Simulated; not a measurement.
# Optical response of a layer of ZrSeS (model structure), part 2 of 2

A sheet has no bulk dielectric constant, so the results for ZrSeS (model structure) are given per area. The structure is a model built here, which may or may not match a known phase.

DFT, PBE, plane-wave PAW, default files, scalar-relativistic, independent-particle optical response without local fields.

So far: Set-up; Relaxation.

## Step 3: Ground state and bands

The self-consistent density comes first; it also tells whether there is a gap, which decides the occupations and the need for a Drude term.

This step: DFT, PBE, plane-wave PAW, default files, scalar-relativistic, ground state.

input.yaml

```yaml
crystal:
  lattice:
    - [3.7414533623, 3.0e-09, 0.0]
    - [-1.8707266837, 3.2401936573, 0.0]
    - [0.0, 0.0, 29.8454194373]
  atoms:
    - { symbol: Zr, position: [0.0, 0.0, 0.3126602283] }
    - { symbol: Se, position: [0.6666666667, 0.3333333333, 0.367571236] }
    - { symbol: S, position: [0.3333333333, 0.6666666667, 0.2661739287] }
  periodic: [true, true, false]
kpoints:
  mp_grid: { grid: [8, 8, 1] }
  band_path:
    path:
      - [0.0, 0.0, 0.0]
      - [0.5, 0.0, 0.0]
      - [0.33333333, 0.33333333, 0.0]
      - [0.0, 0.0, 0.0]
    npoints: 20
scf:
  occupations: { method: fermi_dirac, width: 0.05 }
  n_extra_bands: 7
hamiltonian:
  xc: pbe
  pseudopotentials: { kind: paw }
output:
  forces: true
  stress: true
  populations: true
  write_bands: true
```

Launch:

```
dft run input.yaml --threads 4 --pin off --max-ram 8192MiB --backend cpu --events-out ev --progress --plain --runs-dir out
```

Numbers of over 12 decimals in the logs are rounded to 6 here.

What it wrote:

```text
[...]
Crystal: 3 atoms, lattice volume = 361.817 Å³
Basis set: ecut = 420 eV, 7131 PW (Γ), exchange–correlation on 54×54×400 points (8 copies of the dense FFT grid, shifted against one another)
Bands: 24, of which v1, the nominal top of the filled ones, is band 17 counted from 1 (16 counted from 0)
Symmetry: 6 space group operations
[...]
k-points: 10 of 64 (time reversal used)
[...]
SCF iter   1: F=—  HF=-10559.357494 eV  |F-HF|=—  |Δ(HF+E_count)|=         —  Δρ=8.92e-4  dr2=1.71e-2  ethr=1.77e-3  ⟨swp⟩=11.8  Hψ=1742  notcnv=0  defer=5
[...]
SCF iter   8: F=-10559.357278 eV  HF=-10559.357278 eV  |F-HF|=1.30e-8  |Δ(HF+E_count)|=   1.43e-7  Δρ=2.27e-6  dr2=1.24e-8  ethr=2.94e-10  ⟨swp⟩=19.1  Hψ=1589  notcnv=0
SCF 1 converged in 8 iterations: F = -10559.357278 eV  dr2 = 1.24e-8
[...]
NSCF: frozen V_eff on 61 k-points
SCF converged after 8 iterations
Free energy (F): -10559.357278 eV
[...]
Internal energy: -10559.357230 eV  (E = F + TS)
E sigma→0 (E₀):  -10559.357254 eV
Entropy (-TS):   -0.000049 eV (-0.016 meV/atom)
Fermi energy:    -5.516385 eV
[...]
--- Forces (eV/Å), atoms counted from 1 ---
  atom   1  Zr     0.00000000    -0.00000000     0.00719150
  atom   2  Se     0.00000000     0.00000000    -0.00486263
  atom   3  S     -0.00000000    -0.00000000    -0.00231028
  max |Σ_I F_I| component: 1.86e-5 eV/Å
--- 2D stress c σ (N/m, compression-positive) ---
        0.023676       0.000000       0.000000
        0.000000       0.023676       0.000000
        0.000000       0.000000       0.000000
  P = ½ c Tr σ = 0.0237 N/m
--- Band table (eV; the first three rows and the last of 10) ---
  k-point 0: bands = [... 13 lower, -8.7059, -6.9785, -5.8666, -5.8666, -4.6073, -4.6073, -3.8053, -1.1429, ... 3 higher]
  k-point 1: bands = [... 13 lower, -8.6325, -6.9386, -6.6158, -6.2889, -4.5436, -4.1084, -3.5390, -1.7979, ... 3 higher]
  k-point 2: bands = [... 13 lower, -8.5115, -8.2549, -6.7537, -6.6129, -4.7975, -3.4854, -3.1791, -1.8516, ... 3 higher]
  k-point 9: bands = [... 13 lower, -8.7965, -8.0288, -8.0111, -7.5409, -4.0583, -3.3116, -3.0510, -1.4571, ... 3 higher]
  the weakly bound empty levels are not read free of the cell's end (no_gap_told)
--- Löwdin populations: 3 sites ---
  site symbol       q [e]
     0     Zr     11.2127
     1     Se     16.2987
     2      S      6.3540
  spilling = 0.003960 (of n_electrons = 34.000000)
```

Elapsed: 7.7 s, on 4 threads of Intel Xeon Platinum 8259CL at 2.50GHz (Skylake/Cascade Lake), shared host; peak memory 0.82 GiB.

Read-outs, printed or worked out from the files:

```
free energy                  : -10559.3573 eV
Fermi energy                 : -5.516 eV
gap by band count            : 0.7345 eV
electrons                    : 34
symmetry operations          : 6
gap on the path              : 0.7345 eV
least direct gap on the path : 1.259 eV
```

There is a gap, 0.73 eV on the path, so no carriers' term is needed. The cell is left with forces up to 0.01 eV/Å after its relaxation.

The electronic bands at the labelled points (eV, zero at the Fermi level; v1 is the highest filled band, c1 the lowest empty one):

```
  point     v4     v3     v2     v1    c1    c2    c3    c4
      Γ  -3.19  -1.46  -0.35  -0.35  0.91  0.91  1.71  4.37
halfway  -3.00  -2.74  -1.24  -1.10  0.72  2.03  2.34  3.67
      M  -3.02  -2.86  -1.78  -1.36  0.38  2.47  2.76  4.65
halfway  -2.97  -2.69  -2.26  -1.84  1.07  2.38  2.54  4.11
      K  -3.63  -2.51  -2.31  -2.24  1.62  2.13  2.41  4.21
halfway  -3.22  -2.63  -1.86  -1.12  1.23  1.65  2.62  3.68
      Γ  -3.19  -1.46  -0.35  -0.35  0.91  0.91  1.71  4.37
```

## Step 4: Spectrum

With the density converged, the vertical transitions are summed over the zone.

This step: DFT, PBE, plane-wave PAW, default files, scalar-relativistic, independent-particle optical response without local fields.

input.yaml, the sections that differ from step 3:

```yaml
kpoints:
  mp_grid: { grid: [8, 8, 1] }
scf:
  occupations: { method: fixed }
output:
  optics:
    e_range: [0, 15]
    de: 0.05
    sigma: 0.1
    nscf_kmesh: { grid: [15, 15, 1] }
    bands: { spectra_wanted_up_to: 15 }
# crystal, hamiltonian: as in step 3
```

What it wrote:

```text
[...]
Crystal: 3 atoms, lattice volume = 361.817 Å³
Basis set: ecut = 420 eV, 7131 PW (Γ)
Bands: 21, of which v1, the nominal top of the filled ones, is band 17 counted from 1 (16 counted from 0)
Symmetry: 6 space group operations
[...]
k-points: 10 of 64 (time reversal used)
[...]
SCF iter   1: F=—  HF=-10559.358267 eV  |F-HF|=—  |Δ(HF+E_count)|=         —  Δρ=8.87e-4  dr2=1.64e-2  ethr=1.77e-3  ⟨swp⟩=6.6  Hψ=1102  notcnv=0  defer=20
[...]
SCF iter  13: F=-10559.357337 eV  HF=-10559.357337 eV  |F-HF|=3.64e-12  |Δ(HF+E_count)|=  1.46e-11  Δρ=1.18e-8  dr2=4.01e-13  ethr=1.00e-12  ⟨swp⟩=2.5  Hψ=571  notcnv=0
SCF 1 converged in 13 iterations: F = -10559.357337 eV  dr2 = 4.01e-13
[...]
output.optics: what the bands over the 78 summed would add to eps1, eps2 and the energy-loss function is held between a lower and an upper bound (5 Lanczos steps). eps1, eps2 and their loss function (loss_summed_bands) are given on every row as the summed bands alone make them. Along an axis, on a row where the two bounds hold the loss function to about 1 % of the greater of itself and 0.5 % of |1/eps|, its cell (loss_completed) is given, with the completed eps1 and eps2 that it is formed of (a cell that is left empty reads nan in the table and null in the record). The two bounds hold it so along every axis on all 301 rows up to 15.000 eV. [rest of the remark cut]
SCF converged after 13 iterations
Free energy (F): -10559.357337 eV
[...]
Internal energy: -10559.357337 eV  (E = F + TS)
E sigma→0 (E₀):  -10559.357337 eV
Fermi energy:    -5.866448 eV
[...]
--- Band table (eV; the first three rows and the last of 10) ---
  k-point 0: bands = [... 13 lower, -8.7058, -6.9783, -5.8664, -5.8664, -4.6072, -4.6072, -3.8052, -1.1428]
  k-point 1: bands = [... 13 lower, -8.6323, -6.9384, -6.6156, -6.2888, -4.5435, -4.1083, -3.5389, -1.7977]
  k-point 2: bands = [... 13 lower, -8.5114, -8.2548, -6.7536, -6.6127, -4.7974, -3.4853, -3.1790, -1.8514]
  k-point 9: bands = [... 13 lower, -8.7964, -8.0287, -8.0110, -7.5407, -4.0581, -3.3115, -3.0509, -1.4570]
```

Run time: 49 s. Hardware: 4 threads; peak memory 1.6 GiB; 3.1 min of CPU time.

This step gave:

| Property | Result |
| --- | --- |
| static polarisability along x | 6.470 Å |
| onset (0.5 % absorbance, or the direct gap if higher) | 1.259 eV |
| strongest absorbance peak | 1.940 eV |
| peak absorbance | 18.85 % |
| least direct gap on the mesh | 1.259 eV |
| bands summed | 78 |
| spectra valid up to | 21.22 eV |
| program's estimate of the k-sum error in Im epsilon | 0.05 % |
| electrons in the f-sum | 20.93 |

The absorbance of the free sheet, E ∥ x or y has structure finer than the step of the table below, so its rows give means over 0.5 eV, whole bins alone (the curve runs from 0 to 15 eV). Peaks (eV: height): 1.95: 18.8, 4.00: 8.95, 5.40: 17.8, 7.30: 9.12, 8.65: 12.6, 12.25: 10.9.

Table of absorbance of the free sheet, E ∥ x or y by photon energy; means over each step:

```
photon energy (eV)  absorbance of the free sheet, E ∥ x or y (%)
               0.5                                             0
               1.0                                         0.169
               1.5                                          4.49
               2.0                                          14.4
               2.5                                          5.42
               3.0                                          2.81
               3.5                                          4.23
               4.0                                          8.20
               4.5                                          10.2
               5.0                                          14.8
               5.5                                          16.2
               6.0                                          13.7
               6.5                                          8.18
               7.0                                          6.65
               7.5                                          8.13
               8.0                                          7.39
               8.5                                          9.17
               9.0                                          9.38
               9.5                                          8.61
              10.0                                          9.01
              10.5                                          7.61
              11.0                                          7.43
              11.5                                          8.48
              12.0                                          8.34
              12.5                                          8.70
              13.0                                          8.22
              13.5                                          5.72
              14.0                                          5.09
              14.5                                          5.74
```

The Im polarisability per area, E ∥ x or y has structure finer than the step of the table below, so its rows give means over 0.5 eV, whole bins alone (the curve runs from 0 to 15 eV). Peaks (eV: height): 1.95: 18.9, 5.35: 6.42.

Table of Im polarisability per area, E ∥ x or y by photon energy; means over each step:

photon energy (eV), Im polarisability per area, E ∥ x or y (Å) and a bar:
```
      0.5        0.0 
      1.0        0.2 
      1.5        4.8 ###########
      2.0       13.6 ##############################
      2.5        3.7 ########
      3.0        1.5 ###
      3.5        2.0 ####
      4.0        3.5 ########
      4.5        4.0 #########
      5.0        5.5 ############
      5.5        5.6 ############
      6.0        4.2 #########
      6.5        2.2 #####
      7.0        1.6 ####
      7.5        1.9 ####
      8.0        1.6 ###
      8.5        1.9 ####
      9.0        1.8 ####
      9.5        1.6 ###
     10.0        1.6 ###
     10.5        1.2 ###
     11.0        1.1 ###
     11.5        1.3 ###
     12.0        1.2 ###
     12.5        1.2 ###
     13.0        1.1 ##
     13.5        0.7 ##
     14.0        0.6 #
     14.5        0.7 #
```

The Re polarisability per area, E ∥ x or y by photon energy:

```
photon energy (eV)  Re polarisability per area, E ∥ x or y (Å)
               0.0                                        6.47
               0.5                                        6.81
               1.0                                        8.44
               1.5                                        10.5
               2.0                                       -1.38
               2.5                                       -1.78
               3.0                                       0.854
               3.5                                        2.96
               4.0                                        2.43
               4.5                                        4.68
               5.0                                        1.43
               5.5                                       -1.21
               6.0                                       -2.69
               6.5                                       -2.07
               7.0                                      -0.740
               7.5                                      -0.881
               8.0                                      -0.620
               8.5                                       0.332
               9.0                                      -0.895
               9.5                                      -0.604
              10.0                                      -0.931
              10.5                                      -0.869
              11.0                                      -0.549
              11.5                                      -0.638
              12.0                                      -0.660
              12.5                                      -0.973
              13.0                                       -1.05
              13.5                                       -1.01
              14.0                                      -0.874
              14.5                                      -0.817
              15.0                                      -0.930
```

## Step 5: Static response with local fields

A static field by perturbation theory: the induced potential is included, and the Born charges come with it.

This step: DFT, PBE, plane-wave PAW, default files, scalar-relativistic, static field response by perturbation theory with local fields.

input.yaml: that of step 4 with these lines changed.

```diff
@@ -17,8 +17,2 @@
   pseudopotentials: { kind: paw }
-output:
-  optics:
-    e_range: [0, 15]
-    de: 0.05
-    sigma: 0.1
-    nscf_kmesh: { grid: [15, 15, 1] }
-    bands: { spectra_wanted_up_to: 15 }
+dielectric: {}
```

What it wrote:

```text
[...]
Crystal: 3 atoms, lattice volume = 361.817 Å³
Basis set: ecut = 420 eV, 7131 PW (Γ), exchange–correlation on 54×54×400 points (8 copies of the dense FFT grid, shifted against one another)
Bands: 21, of which v1, the nominal top of the filled ones, is band 17 counted from 1 (16 counted from 0)
Symmetry: 6 space group operations
k-points: 21 of 64 (irreducible under 2 space group operations, time reversal used)
[...]
SCF iter   1: F=—  HF=-10559.358451 eV  |F-HF|=—  |Δ(HF+E_count)|=         —  Δρ=8.97e-4  dr2=1.68e-2  ethr=1.77e-3  ⟨swp⟩=6.7  Hψ=2322  notcnv=0  defer=42
[...]
SCF iter  10: F=-10559.357273 eV  HF=-10559.357273 eV  |F-HF|=7.93e-10  |Δ(HF+E_count)|=   3.62e-9  Δρ=7.16e-8  dr2=1.35e-11  ethr=1.00e-12  ⟨swp⟩=12.3  Hψ=2081  notcnv=0
SCF 1 converged in 10 iterations: F = -10559.357273 eV  dr2 = 1.35e-11
[...]
DFPT response loops at Γ: preconditioner auto → none (the input reference at scf.mixing.eps_inf says where Resta's filter doesn't serve); β = 0.50; Broyden in place of MSR1
── the response to a field inside a basis, on 10×10×1 k-points: an SCF that follows is theirs, and a resumed run solves both again ──
Bands: 18, of which v1, the nominal top of the filled ones, is band 17 counted from 1 (16 counted from 0)
k-points: 30
[...]
Eigensolver: Dense (30 Hₖ)
SCF iter   1: F=—  HF=-10559.354976 eV  |F-HF|=—  |Δ(HF+E_count)|=         —  Δρ=8.54e-5  dr2=4.74e-5  ethr=1.00e-1
[...]
SCF iter   6: F=-10559.354972 eV  HF=-10559.354972 eV  |F-HF|=2.18e-9  |Δ(HF+E_count)|=   1.25e-7  Δρ=1.54e-6  dr2=3.49e-9  ethr=4.37e-10
SCF 1 converged in 6 iterations: F = -10559.354972 eV  dr2 = 3.49e-9
[...]
SCF converged after 10 iterations
Free energy (F): -10559.357273 eV
[...]
Internal energy: -10559.357273 eV  (E = F + TS)
E sigma→0 (E₀):  -10559.357273 eV
Fermi energy:    -5.866523 eV
[...]
--- Band table (eV; the first three rows and the last of 21) ---
  k-point 0: bands = [... 13 lower, -8.7059, -6.9784, -5.8665, -5.8665, -4.6072, -4.6072, -3.8053, -1.1428]
  k-point 1: bands = [... 13 lower, -8.6324, -6.9385, -6.6157, -6.2889, -4.5436, -4.1084, -3.5390, -1.7979]
  k-point 2: bands = [... 13 lower, -8.5115, -8.2549, -6.7536, -6.6128, -4.7974, -3.4854, -3.1791, -1.8516]
  k-point 20: bands = [... 13 lower, -8.6698, -8.1479, -7.9801, -7.2311, -4.0870, -3.5502, -2.9137, -1.6921]
--- Dielectric response (ions clamped): 3 representative field directions + reference, inside a basis on a mesh of 100 k-points (Σ response iterations 18) ---
  ε∞ (high-frequency dielectric tensor):
        3.566021     0.000000     0.000000
        0.000000     3.566021     0.000000
        0.000000     0.000000     1.166067
  α∞ (the layer's polarisability for a field applied outside it; Å, Gaussian; ε∞ is over the cell's 29.845 Å):
        6.094360     0.000000     0.000000
        0.000000     6.094360     0.000000
        0.000000     0.000000     0.394412
  Born effective charges Z* (e; rows j = field, columns β = displacement):
    site 0:
         7.23202    0.00000    0.00000
         0.00000    7.23202   -0.00000
         0.00000   -0.00000    0.34944
    site 1:
        -3.48055   -0.00000   -0.00000
        -0.00000   -3.48055    0.00000
        -0.00000    0.00000   -0.14151
    site 2:
        -3.75147   -0.00000   -0.00000
        -0.00000   -3.75147    0.00000
        -0.00000   -0.00000   -0.20793
  Z* charge neutrality: 3.306e-3 e pre-enforcement
  solved inside a basis spanned on kpoints, on 10×10×1 k-points transformed towards the longest dipole: ε∞ is read to err by 1.3e-2, Z* by 6.2e-2 e (field_mesh: kpoints solves on kpoints); Z* is corrected for what the basis lacks
```

The job ended after 49 s (4 threads; peak memory 1.4 GiB).

This step gave:

| Item | Value |
| --- | --- |
| static polarisability along x | 6.094 Å |

Polarisability per area with local fields (Å):

```
6.09 0.00 0.00
0.00 6.09 0.00
0.00 0.00 0.39
```

Diagonal elements. Born, by row:

```
atom  Z*xx (e)  Z*yy (e)  Z*zz (e)
 Zr1     7.232     7.232     0.349
 Se2    -3.481    -3.481    -0.142
  S3    -3.751    -3.751    -0.208
```

The principal values of the polarisability per area with local fields are 0.39, 6.09 and 6.09 Å.

## Step 6: What came out

| Item | Value |
| --- | --- |
| gap on the path | 0.735 eV |
| least direct gap on the path | 1.26 eV |
| static polarisability along x | 6.47 Å |
| onset (0.5 % absorbance, or the direct gap if higher) | 1.26 eV |
| strongest absorbance peak | 1.94 eV |
| peak absorbance | 18.9 % |
| static polarisability along x (static response with local fields) | 6.09 Å |

At this level (PBE, independent particles) the ZrSeS sheet has a static in-plane polarisability of 6.47 Å (6.09 Å with local fields) and absorbs 8.7 % of green light at normal incidence. The gap is indirect (0.73 eV), so absorption without phonons can begin only at the direct gap of 1.26 eV. Lines 0.1 eV wide carry a tail of absorption under the direct gap, past the threshold already at 1.18 eV. In the base run the highest peak of the absorbance is 18.9 % of normally incident light, at 1.94 eV (E ∥ x, up to 15 eV). With local fields and the functional's kernel the static response is 6.09 against 6.47 for independent particles (-6 %). In the base spectrum excitons and phonon-assisted transitions are missing, and so are local fields; PBE gaps are as a rule too small, which pulls the onset down and the polarisability up. In the base run ε includes the program's bounded estimate of what the bands above those summed add. In the base run the cell is 29.8 Å high, and the in-plane polarisability is (ε − 1) times that height over 4π; a run in another cell uses its own height.

[Logs are printed without paths, hosts, clocks, repeated set-up lines and the standing remarks that a program may print on its own settings, such as how far it seeks lower states.]

[Hosts, paths, dates, database ids (printed as entryN), source tags and the programs' standing remarks are cut or masked in the printed files.]
